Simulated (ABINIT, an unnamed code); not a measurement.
## A GW run on MgH2O2 (C2) in ABINIT, with inputs changed

Aim: change inputs of a GW run on MgH2O2 (C2) and see what moves.

Main program and level: ABINIT 10.8.3; LDA and many-body steps on it, plane waves.

## (1) Set-up

It takes space group C2 (No. 5, monoclinic). The conventional cell has a = 5.515 Å, b = 3.170 Å, c = 4.890 Å, α = 90.00°, β = 94.95°, γ = 90.00°. Nearest to Mg lie 6 O at 2.10 to 2.13 Å. Nearest to H lie 1 O at 0.97 Å. O has 1 H at 0.97 Å and 3 Mg at 2.10 to 2.13 Å nearest. Farther neighbours and most contacts between anions are not listed.

The cell and positions are those that the Materials Project relaxed with its own functionals (PBE, PBE+U or r2SCAN), kept fixed.

## (2) Screening, 4×4×2 mesh, 63 bands, screening to 141.5 eV

This step: ABINIT 10.8.3; RPA screening on LDA, plane waves, norm-conserving pseudopotentials.

The RPA dielectric matrix is built and inverted for each q.

File run.abi:

```
acell 3*1.0 Angstrom
rprim 
  2.757685000000 -1.585117000000 0.000000000000
  2.757685000000 1.585117000000 0.000000000000
  -0.421957000000 0.000000000000 4.872083000000
ntypat 3
znucl 12 1 8
natom 5
typat 1 2 2 3 3
xred 
  0.969525000000 0.030475000000 -0.000000000000
  0.192992000000 0.412424000000 0.592471000000
  0.587576000000 0.807008000000 0.407529000000
  0.283862000000 0.341340000000 0.784642000000
  0.658660000000 0.716138000000 0.215358000000
pp_dirpath "pseudos"
pseudos "Mg.upf, H.upf, O.upf"
ecut 38
ngkpt 4 4 2
nshiftk 1
shiftk 0 0 0
kptopt 1
chksymbreak 0
istwfk *1
occopt 1
irdwfk 1
optdriver 3
nband 63
ecuteps 5.2
inclvkb 2
awtr 1
symchi 1
indata_prefix "in"
outdata_prefix "out"
tmpdata_prefix "tmp"
```

Run with:

```
$ OMP_NUM_THREADS=1 mpirun -n 4 abinit run.abi > log
```

The log of the run:

```text
.Version 10.8.3 of ABINIT. v10.8.2 released Aug 2026.

 Symmetries : space group C2 (#  5); Bravais mC (1-face-center monocl.)
[... echo of the input left out ...]
== DATASET  1 ==================================================================
-   mpi_nproc: 4, omp_nthreads: 1 (-1 if OMP is not activated)

--- !DatasetInfo
iteration_state: {dtset: 1, }
dimensions: {natom: 5, nkpt: 14, mband: 63, nsppol: 1, nspinor: 1, nspden: 1, mpw: 3246, }
cutoff_energies: {ecut:  38.0, pawecutdg:  -1.0, }
electrons: {nelect:   2.40000000E+01, charge:   0.00000000E+00, occopt:   1.00000000E+00, tsmear:   1.00000000E-02, }

 SCREENING: Calculation of the susceptibility and dielectric matrices

 Based on a program developped by R.W. Godby, V. Olevano, G. Onida, and L. Reining.
 Incorporated in ABINIT by V. Olevano, G.-M. Rignanese, and M. Torrent.
.Using double precision arithmetic ; gwpc =  8

[... cell and pseudopotentials left out ...]
--------------------------------------------------------------------------------

 ==== K-mesh for the wavefunctions ====
 Number of points in the irreducible wedge :    14
[... list of points left out ...]
 Together with  2 symmetry operations and time-reversal symmetry
 yields    32 points in the full Brillouin Zone.

 ==== Q-mesh for the screening function ====
 Number of points in the irreducible wedge :    14
[... list of points left out ...]
 Together with  2 symmetry operations and time-reversal symmetry
 yields    32 points in the full Brillouin Zone.

 setmesh: FFT mesh size selected  =    24x   24x   36
          total number of points  =        20736

 vcoul_init : cutoff-mode = AUXILIARY_FUNCTION
 q-points for optical limit:   1
     1)      0.000010    0.000020    0.000030

- screening: taking advantage of time-reversal symmetry
- Maximum band index for partially occupied states nbvw = 12
- Remaining bands to be divided among processors   nbcw = 51
- Number of bands treated by each node ~12

 Number of electrons calculated from density =   24.0000; Expected =   24.0000
 average of density, n =  0.083496
 r_s =    1.4193
 omega_plasma =   27.8732 [eV]

 calculating chi0 at frequencies [eV] :
  1    0.000000E+00    0.000000E+00
  2    0.000000E+00    2.787325E+01

--------------------------------------------------------------------------------
  q-point number  1        q = ( 0.000000, 0.000000, 0.000000) [r.l.u.]
--------------------------------------------------------------------------------
[... chi0 elements left out ...]
 For q-point:  0.000010 0.000020 0.000030
  dielectric constant =   2.5999
  dielectric constant without local fields =   2.8189

  Average fulfillment of the sum rule on Im[epsilon] for q-point    1 :     48.24  [%]
[... wings left out ...]
  q-point number  2        q = ( 0.250000, 0.000000, 0.000000) [r.l.u.]
--------------------------------------------------------------------------------
[... chi0 elements left out ...]
  Average fulfillment of the sum rule on Im[epsilon] for q-point    2 :     57.49  [%]

 [... 12 further q-points ...]
```

Run time: 19 s. Hardware: 4 MPI ranks of Arm Neoverse V2, shared host; peak memory 0.85 GiB.

Numbers from this step:

```
ε∞ with local fields, on this mesh, along the program's q direction : 2.600
the same without local fields                                       : 2.819
plasma frequency                                                    : 27.87 eV
plane waves in the screening matrix                                 : 157
```

Local fields lower ε∞ by 8 %. On a Γ-centred mesh this coarse the value itself is usually too large, while a short band sum pulls it down.

## (3) Base

The self-energy is evaluated for the states that the input lists, and the levels follow from it, in one-shot runs by the linearised quasiparticle equation.

This step: G0W0 on LDA, plane waves, norm-conserving pseudopotentials.

run.abi, as its differences from that of step 2:

```diff
@@ -26,8 +26,15 @@
 irdwfk 1
-optdriver 3
+optdriver 4
 nband 63
+gwcalctyp 0
+ecutsigx 38
+symsigma 1
+nkptgw 1
+kptgw 
+  0.0000000000 0.0000000000 0.0000000000
+bdgw 
+  11 14
 ecuteps 5.2
-inclvkb 2
-awtr 1
-symchi 1
+irdscr 1
+ppmodel 1
 indata_prefix "in"
```

The log of the run:

```text
.Version 10.8.3 of ABINIT. v10.8.2 released Aug 2026.

 Symmetries : space group C2 (#  5); Bravais mC (1-face-center monocl.)
[... echo of the input left out ...]
== DATASET  1 ==================================================================
-   mpi_nproc: 4, omp_nthreads: 1 (-1 if OMP is not activated)

--- !DatasetInfo
iteration_state: {dtset: 1, }
dimensions: {natom: 5, nkpt: 14, mband: 63, nsppol: 1, nspinor: 1, nspden: 1, mpw: 3246, }
cutoff_energies: {ecut:  38.0, pawecutdg:  -1.0, }
electrons: {nelect:   2.40000000E+01, charge:   0.00000000E+00, occopt:   1.00000000E+00, tsmear:   1.00000000E-02, }

 SIGMA: Calculation of the GW corrections

 Based on a program developped by R.W. Godby, V. Olevano, G. Onida, and L. Reining.
 Incorporated in ABINIT by V. Olevano, G.-M. Rignanese, and M. Torrent.
.Using double precision arithmetic ; gwpc =  8

[... cell and pseudopotentials left out ...]
--------------------------------------------------------------------------------

 ==== K-mesh for the wavefunctions ====
 Number of points in the irreducible wedge :    14
[... list of points left out ...]
 Together with  2 symmetry operations and time-reversal symmetry
 yields    32 points in the full Brillouin Zone.

 ==== Q-mesh for screening function ====
 Number of points in the irreducible wedge :    14
[... list of points left out ...]
 Together with  2 symmetry operations and time-reversal symmetry
 yields    32 points in the full Brillouin Zone.

 vcoul_init : cutoff-mode = AUXILIARY_FUNCTION
 q-points for optical limit:   1
     1)      0.000010    0.000020    0.000030
 setmesh: FFT mesh size selected  =    36x   36x   54
          total number of points  =        69984

 Number of electrons calculated from density =   24.0000; Expected =   24.0000
 average of density, n =  0.083496
 r_s =    1.4193
 omega_plasma =   27.8732 [eV]

 === KS Band Gaps ===
  >>>> For spin  1
   Minimum direct gap =   3.9678 [eV], located at k-point      :   0.0000  0.0000  0.0000
   Fundamental gap    =   3.9678 [eV], Top of valence bands at :   0.0000  0.0000  0.0000
                                       Bottom of conduction at :   0.0000  0.0000  0.0000
 SIGMA fundamental parameters:
 PLASMON POLE MODEL  1
 number of plane-waves for SigmaX                 3215
 number of plane-waves for SigmaC and W            157
 number of plane-waves for wavefunctions          3215
 number of bands                                    63
 number of independent spin polarizations            1
 number of spinorial components                      1
 number of k-points in IBZ                          14
 number of q-points in IBZ                          14
 number of symmetry operations                       2
 number of k-points in BZ                           32
 number of q-points in BZ                           32
 number of frequencies for dSigma/dE                 9
 frequency step for dSigma/dE [eV]                0.25
 number of omega for Sigma on real axis              0
 max omega for Sigma on real axis  [eV]           0.00
 zcut for avoiding poles [eV]                     0.10

 EPSILON^-1 parameters (SCR file):
 dimension of the eps^-1 matrix on file            157
 dimension of the eps^-1 matrix used               157
 number of plane-waves for wavefunctions          3215
 number of bands                                    63
 number of q-points in IBZ                          14
 number of frequencies                               2
 number of real frequencies                          1
 number of imag frequencies                          1

 matrix elements of self-energy operator (all in [eV])

 Perturbative Calculation

--- !SelfEnergy_ee
iteration_state: {dtset: 1, }
kpoint     : [   0.000,    0.000,    0.000, ]
spin       : 1
KS_gap     :    3.968
QP_gap     :    6.881
Delta_QP_KS:    2.913
data: !SigmaeeData |
     Band     E0 <VxcDFT>   SigX SigC(E0)      Z dSigC/dE  Sig(E)    E-E0       E
       11   0.244 -19.618 -25.623   4.344   0.805  -0.242 -20.955  -1.337  -1.092
       12   0.279 -19.664 -25.588   4.301   0.805  -0.243 -20.970  -1.306  -1.027
       13   4.247 -11.595  -6.750  -2.981   0.862  -0.160  -9.988   1.607   5.854
       14   8.714  -9.711  -4.378  -3.333   0.871  -0.148  -7.969   1.742  10.456

== END DATASET(S) ==============================================================
================================================================================

 -outvars: echo values of variables after computation  --------
           etotal      0.0000000000E+00
            nband          63
             nkpt          14
          spgroup           5
 [... the other variables as echoed above ...]

 Calculation completed.
```

Run time: 3.1 s. Hardware: 4 MPI ranks; peak memory 0.58 GiB; 12 s of CPU time.

Numbers from this step:

| Item | Value |
| --- | --- |
| G0W0 gap on the points computed | 6.881 eV |
| starting gap on the mesh | 3.968 eV |
| k of the valence top | 0, 0, 0 |
| k of the conduction bottom | 0, 0, 0 |
| Z at the valence top | 0.805 |
| Z at the conduction bottom | 0.862 |
| least direct G0W0 gap on the computed points | 6.881 eV |

The gap on the mesh goes from 3.97 eV to 6.88 eV, a correction of +2.91 eV.

## (4) No symmetry in the self-energy

run.abi, as its differences from that of step 3:

```diff
@@ -30,3 +30,3 @@
 ecutsigx 38
-symsigma 1
+symsigma 0
 nkptgw 1
```

The log of the run:

```text
.Version 10.8.3 of ABINIT. v10.8.2 released Aug 2026.

 Symmetries : space group C2 (#  5); Bravais mC (1-face-center monocl.)
[... echo of the input left out ...]
== DATASET  1 ==================================================================
-   mpi_nproc: 4, omp_nthreads: 1 (-1 if OMP is not activated)

--- !DatasetInfo
iteration_state: {dtset: 1, }
dimensions: {natom: 5, nkpt: 14, mband: 63, nsppol: 1, nspinor: 1, nspden: 1, mpw: 3246, }
cutoff_energies: {ecut:  38.0, pawecutdg:  -1.0, }
electrons: {nelect:   2.40000000E+01, charge:   0.00000000E+00, occopt:   1.00000000E+00, tsmear:   1.00000000E-02, }

 SIGMA: Calculation of the GW corrections

 Based on a program developped by R.W. Godby, V. Olevano, G. Onida, and L. Reining.
 Incorporated in ABINIT by V. Olevano, G.-M. Rignanese, and M. Torrent.
.Using double precision arithmetic ; gwpc =  8

[... cell and pseudopotentials left out ...]
--------------------------------------------------------------------------------

 ==== K-mesh for the wavefunctions ====
 Number of points in the irreducible wedge :    14
[... list of points left out ...]
 Together with  2 symmetry operations and time-reversal symmetry
 yields    32 points in the full Brillouin Zone.

 ==== Q-mesh for screening function ====
 Number of points in the irreducible wedge :    14
[... list of points left out ...]
 Together with  2 symmetry operations and time-reversal symmetry
 yields    32 points in the full Brillouin Zone.

 vcoul_init : cutoff-mode = AUXILIARY_FUNCTION
 q-points for optical limit:   1
     1)      0.000010    0.000020    0.000030
 setmesh: FFT mesh size selected  =    36x   36x   54
          total number of points  =        69984

 Number of electrons calculated from density =   24.0000; Expected =   24.0000
[...]
number of k-points in IBZ                          14
 number of q-points in IBZ                          14
 number of symmetry operations                       2
 number of k-points in BZ                           32
 number of q-points in BZ                           32
 number of frequencies for dSigma/dE                 9
 frequency step for dSigma/dE [eV]                0.25
 number of omega for Sigma on real axis              0
 max omega for Sigma on real axis  [eV]           0.00
 zcut for avoiding poles [eV]                     0.10

 EPSILON^-1 parameters (SCR file):
 dimension of the eps^-1 matrix on file            157
 dimension of the eps^-1 matrix used               157
 number of plane-waves for wavefunctions          3215
 number of bands                                    63
 number of q-points in IBZ                          14
 number of frequencies                               2
 number of real frequencies                          1
 number of imag frequencies                          1

 matrix elements of self-energy operator (all in [eV])

 Perturbative Calculation

--- !SelfEnergy_ee
iteration_state: {dtset: 1, }
kpoint     : [   0.000,    0.000,    0.000, ]
spin       : 1
KS_gap     :    3.968
QP_gap     :    6.881
Delta_QP_KS:    2.913
data: !SigmaeeData |
     Band     E0 <VxcDFT>   SigX SigC(E0)      Z dSigC/dE  Sig(E)    E-E0       E
       11   0.244 -19.618 -25.623   4.344   0.805  -0.242 -20.955  -1.337  -1.092
       12   0.279 -19.664 -25.588   4.301   0.805  -0.243 -20.970  -1.306  -1.027
       13   4.247 -11.595  -6.750  -2.981   0.862  -0.160  -9.988   1.607   5.854
       14   8.714  -9.711  -4.378  -3.333   0.871  -0.148  -7.969   1.742  10.456

== END DATASET(S) ==============================================================
================================================================================

 -outvars: echo values of variables after computation  --------
           etotal      0.0000000000E+00
            nband          63
             nkpt          14
          spgroup           5
 [... the other variables as echoed above ...]

 Calculation completed.
```

Run time: 4.5 s. Hardware: 4 MPI ranks; peak memory 0.58 GiB.

Numbers from this step:

```yaml
g0w0_gap_on_the_points_computed: 6.881 eV
starting_gap_on_the_mesh: 3.968 eV
k_of_the_valence_top: 0, 0, 0
k_of_the_conduction_bottom: 0, 0, 0
z_at_the_valence_top: 0.805
z_at_the_conduction_bottom: 0.862
least_direct_g0w0_gap_on_the_computed_points: 6.881 eV
```

Against G0W0 in ABINIT (4×4×2 mesh, 63 bands, screening to 141.5 eV, Godby-Needs plasmon pole), the gap moves by +0.000 eV.

## (5) Screening cutoff above the file's

run.abi, as its differences from that of step 4:

```diff
@@ -30,3 +30,3 @@
 ecutsigx 38
-symsigma 0
+symsigma 1
 nkptgw 1
@@ -36,3 +36,3 @@
   11 14
-ecuteps 5.2
+ecuteps 20.8
 irdscr 1
```

The log of the run:

```text
.Version 10.8.3 of ABINIT. v10.8.2 released Aug 2026.

 Symmetries : space group C2 (#  5); Bravais mC (1-face-center monocl.)
[... echo of the input left out ...]
== DATASET  1 ==================================================================
-   mpi_nproc: 4, omp_nthreads: 1 (-1 if OMP is not activated)

--- !DatasetInfo
iteration_state: {dtset: 1, }
dimensions: {natom: 5, nkpt: 14, mband: 63, nsppol: 1, nspinor: 1, nspden: 1, mpw: 3246, }
cutoff_energies: {ecut:  38.0, pawecutdg:  -1.0, }
electrons: {nelect:   2.40000000E+01, charge:   0.00000000E+00, occopt:   1.00000000E+00, tsmear:   1.00000000E-02, }

 SIGMA: Calculation of the GW corrections

 Based on a program developped by R.W. Godby, V. Olevano, G. Onida, and L. Reining.
 Incorporated in ABINIT by V. Olevano, G.-M. Rignanese, and M. Torrent.
.Using double precision arithmetic ; gwpc =  8

[... cell and pseudopotentials left out ...]
--------------------------------------------------------------------------------

 ==== K-mesh for the wavefunctions ====
 Number of points in the irreducible wedge :    14
[... list of points left out ...]
 Together with  2 symmetry operations and time-reversal symmetry
 yields    32 points in the full Brillouin Zone.

 ==== Q-mesh for screening function ====
 Number of points in the irreducible wedge :    14
[... list of points left out ...]
 Together with  2 symmetry operations and time-reversal symmetry
 yields    32 points in the full Brillouin Zone.

 vcoul_init : cutoff-mode = AUXILIARY_FUNCTION
 q-points for optical limit:   1
     1)      0.000010    0.000020    0.000030
 setmesh: FFT mesh size selected  =    36x   36x   54
          total number of points  =        69984

 Number of electrons calculated from density =   24.0000; Expected =   24.0000
[...]
number of k-points in IBZ                          14
 number of q-points in IBZ                          14
 number of symmetry operations                       2
 number of k-points in BZ                           32
 number of q-points in BZ                           32
 number of frequencies for dSigma/dE                 9
 frequency step for dSigma/dE [eV]                0.25
 number of omega for Sigma on real axis              0
 max omega for Sigma on real axis  [eV]           0.00
 zcut for avoiding poles [eV]                     0.10

 EPSILON^-1 parameters (SCR file):
 dimension of the eps^-1 matrix on file            157
 dimension of the eps^-1 matrix used               157
 number of plane-waves for wavefunctions          3215
 number of bands                                    63
 number of q-points in IBZ                          14
 number of frequencies                               2
 number of real frequencies                          1
 number of imag frequencies                          1

 matrix elements of self-energy operator (all in [eV])

 Perturbative Calculation

--- !SelfEnergy_ee
iteration_state: {dtset: 1, }
kpoint     : [   0.000,    0.000,    0.000, ]
spin       : 1
KS_gap     :    3.968
QP_gap     :    6.881
Delta_QP_KS:    2.913
data: !SigmaeeData |
     Band     E0 <VxcDFT>   SigX SigC(E0)      Z dSigC/dE  Sig(E)    E-E0       E
       11   0.244 -19.618 -25.623   4.344   0.805  -0.242 -20.955  -1.337  -1.092
       12   0.279 -19.664 -25.588   4.301   0.805  -0.243 -20.970  -1.306  -1.027
       13   4.247 -11.595  -6.750  -2.981   0.862  -0.160  -9.988   1.607   5.854
       14   8.714  -9.711  -4.378  -3.333   0.871  -0.148  -7.969   1.742  10.456

== END DATASET(S) ==============================================================
================================================================================

 -outvars: echo values of variables after computation  --------
           etotal      0.0000000000E+00
            nband          63
             nkpt          14
          spgroup           5
 [... the other variables as echoed above ...]

 Calculation completed.
```

Run time: 3.2 s. Hardware: 4 MPI ranks; peak memory 0.66 GiB.

The run ended normally, though the input holds a fault or crude settings.

The fault put into this input: screening cutoff above the file's. It printed a gap of 6.88 eV, the value of the sound run: the program fell back on what its files hold, so an unchanged gap is no proof of convergence.

## (6) The runs together

Times are wall times on 4 MPI ranks of Arm Neoverse V2, shared host, good to a factor of about two. A run's time includes the screening step that it read.

| run | mesh | bands | screening cutoff (eV) | DFT gap (eV) | gap on the mesh (eV) | direct (eV) | ε∞ used | time |
| --- | --- | --- | --- | --- | --- | --- | --- | --- |
| base | 4×4×2 | 63 | 141.5 | 3.968 | 6.881 | 6.881 | 2.60 | 22 s |
| no symmetry in the self-energy | 4×4×2 | 63 | 141.5 | 3.968 | 6.881 | 6.881 | 2.60 | 23 s |

## (7) Outcome

```
base                           : 6.881 eV
no symmetry in the self-energy : 6.881 eV
known limits                   : not at the basis limit; coarse k mesh
```

No symmetry in the self-energy: no change against base (keys changed: symsigma). Bands and cutoff are finite, so the gap is not at the basis limit. The miss can reach some tenths of an eV and take either sign; the mesh is an error of its own. In the G0W0 runs levels were corrected at 1 k point alone, so a gap called «on the mesh» is the least over those, and an edge elsewhere would be missed. The 4×4×2 mesh is coarse for this cell, which bears on the long-range parts of exchange and screening.

[Paths, hosts, dates, memory and timing lines, banners, echoed tables and standing remarks are left out of the program output.]

[Logs are printed without paths, hosts, clocks, repeated set-up lines and the standing remarks that a program may print on its own settings, such as how far it seeks lower states.]

[Runs of the session that timed out or met a known fault of the program may be left out.]

[Hosts, paths, dates, database ids (printed as entryN), source tags and the programs' standing remarks are cut or masked in the printed files.]

[G0W0 gaps are taken among the corrected bands and points alone; a level outside them can change the order at an edge.]

[Where the unnamed code stands beside ABINIT at settings called matched, ABINIT's density can come from a denser mesh and the files from another edition; pairs whose starting gaps differed by over 0.03 eV were left out, so agreement reads better than it is.]
